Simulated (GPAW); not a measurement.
# Calculated records

## BaMg2Sb2 (P-3m1): one start, several treatments of the self-energy

The structure is trigonal, space group P-3m1 (No. 164). Conventional cell: a = 4.770 Å, b = 4.770 Å, c = 8.100 Å, α = 90.00°, β = 90.00°, γ = 120.00°. Nearest to Ba lie 6 Sb at 3.51 Å. Nearest to Mg lie 4 Sb at 2.89 Å. Nearest to Sb lie 4 Mg at 2.89 Å and 3 Ba at 3.51 Å. Farther neighbours are not listed.

```xyz
5
Lattice="4.7700 0.0000 0.0000 -2.3850 4.1309 0.0000 0.0000 0.0000 8.1000" Properties=species:S:1:pos:R:3 pbc="T T T"
Ba    0.0000    0.0000    0.0000
Mg    0.0000    2.7540    5.0601
Mg    2.3850    1.3770    3.0399
Sb    0.0000    2.7540    2.1708
Sb    2.3850    1.3770    5.9292
```

* method: DFT, LDA, plane waves, PAW (and 3 further levels or steps)
* program: GPAW 26.7.0
* settings of one run: cutoff 450 eV, GPAW PAW setups 1.2.1 data release, 3×3×2 k-mesh, nbands 269
* cost: 6 runs, 8 min in all on 4 MPI ranks of Arm Neoverse N1, shared host (the runs of this entry)
* notes: The cell and positions come from the Crystallography Open Database and are kept as given unless a step says otherwise. Limits: no spin-orbit coupling. Bands and cutoff are finite, so the gap is not at the basis limit. The miss can reach some tenths of an eV and take either sign; the mesh is an error of its own. The program warns of a poor linear fit in the extrapolation of some level, so the extrapolated values are rough. The 3×3×2 mesh is coarse for this cell, which bears on the long-range parts of exchange and screening.
* G0W0, Godby-Needs plasmon pole: 1.412 eV
* one-shot HSE06: 1.664 eV
* G0W0, extrapolated in the cutoff: 1.720 eV
* one-shot PBE0: 2.320 eV
* G0W0, full frequency, Hilbert transform: 1.450 eV
* known limits: not at the basis limit; no spin-orbit coupling; coarse k mesh

One-shot HSE06: +0.252 eV against G0W0, Godby-Needs plasmon pole. G0W0, extrapolated in the cutoff: +0.309 eV against G0W0, Godby-Needs plasmon pole, at other bands or cutoff, so not like for like.

[Paths, hosts, dates, memory and timing lines, banners, echoed tables and standing remarks are left out of the program output.]

[Logs are printed without paths, hosts, clocks, repeated set-up lines and the standing remarks that a program may print on its own settings, such as how far it seeks lower states.]

[Runs of the session that timed out or met a known fault of the program may be left out.]

[Hosts, paths, dates, database ids (printed as entryN), source tags and the programs' standing remarks are cut or masked in the printed files.]
